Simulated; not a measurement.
# NiTe2 (Melonite, P-3m1): heat capacity C_V against temperature, fitted and tested on a withheld row

The database entry behind the starting cell differs from later determinations by our own check (c about 0.7 % long), so it need not match the best structure at ambient conditions.

System: NiTe2 (Melonite, P-3m1), 1 Ni and 2 Te in the cell. Cell as run: a = 3.832, b = 3.832, c = 5.147 Å, angles 90.0, 90.0, 120.0°, 3 atoms. From the study “Lattice dynamics of NiTe2 (Melonite, P-3m1)”.

Method: DFT PBEsol, scalar-relativistic, plane waves, PAW; PAW set soft_1. Settings shared by all rows: cutoff 420 eV, 15×15×10 k-mesh, 3×3×2 q-mesh, Methfessel-Paxton occupations, smearing width 0.2 eV, PAW set soft 1. This run has no spin polarisation, although Ni can carry a moment. The program's warnings: phonon interpolation lacks quadrupole term. The phonon runs are without spin polarisation, although Ni often carries a moment. Spin-orbit coupling is left out, which can matter for the heavy elements here. These are harmonic frequencies at zero temperature: anharmonic shifts, linewidths and thermal expansion are left out.

Harmonic thermodynamic functions per atom, from the density of states. Interpolated from a 3×3×2 q mesh.

The table, with one value held back:

```
temperature (K)  heat capacity C_V (J/mol-atom/K)
              0                              0.00
             50                              9.85
            100                             18.03
            200                             22.76
            300                             23.92
            400                                 ?
            500                             24.57
            600                             24.68
            700                             24.75
            800                             24.79
            900                             24.82
           1000                             24.85
```

Q: Fit the rows given and predict the heat capacity C_V at temperature = 400 K.

**Law.** At high temperature the harmonic heat capacity approaches 3R as C_V = 3R (1 − Θ²/20T² + b/T⁴), a parabola in 1/T², with Θ the second-moment Debye temperature. Only rows above 0.85 × 3R are used. In symbols, C_V = c0 + c1 w + c2 w², w = 10⁴/T², with heat capacity C_V in J/mol-atom/K.

**Fit.** Least squares on 8 rows gives c0 = 24.9419, c1 = -9.5399 and c2 = 3.2453.

```
temperature (K)         w  computed     fit  computed − fit
            200      0.25     22.76  22.760           0.000
            300   0.11111     23.92  23.922          -0.002
            500      0.04     24.57  24.565           0.005
            600  0.027778     24.68  24.679           0.001
            700  0.020408     24.75  24.749           0.001
            800  0.015625     24.79  24.794          -0.004
            900  0.012346     24.82  24.825          -0.005
           1000      0.01     24.85  24.847           0.003
```

The intercept, 24.94, stands against 3R = 24.94 J/(mol K). From the linear term, Θ = √(−20 × 10⁴ c1 / c0) = 277 K.

**Prediction.** At temperature = 400 K, w = 0.0625, so the law predicts 24.358 J/mol-atom/K. The computed value is 24.36 J/mol-atom/K, within one unit of its last digit of the prediction. The row lies between fitted rows, so this is an interpolation. The miss is of the size of the rounding of the printed values.

Measured cost: 7.4 min on 4 threads of AMD EPYC 9R45 (Zen 5), shared host (DFPT phonons, PBEsol, NiTe2, 3 atoms, k-mesh 15×15×10, cutoff 420 eV, q-mesh 3×3×2).

[Logs are printed without paths, hosts, clocks, repeated set-up lines and the standing remarks that a program may print on its own settings, such as how far it seeks lower states.]

[Hosts, paths, dates, database ids (printed as entryN), source tags and the programs' standing remarks are cut or masked in the printed files.]
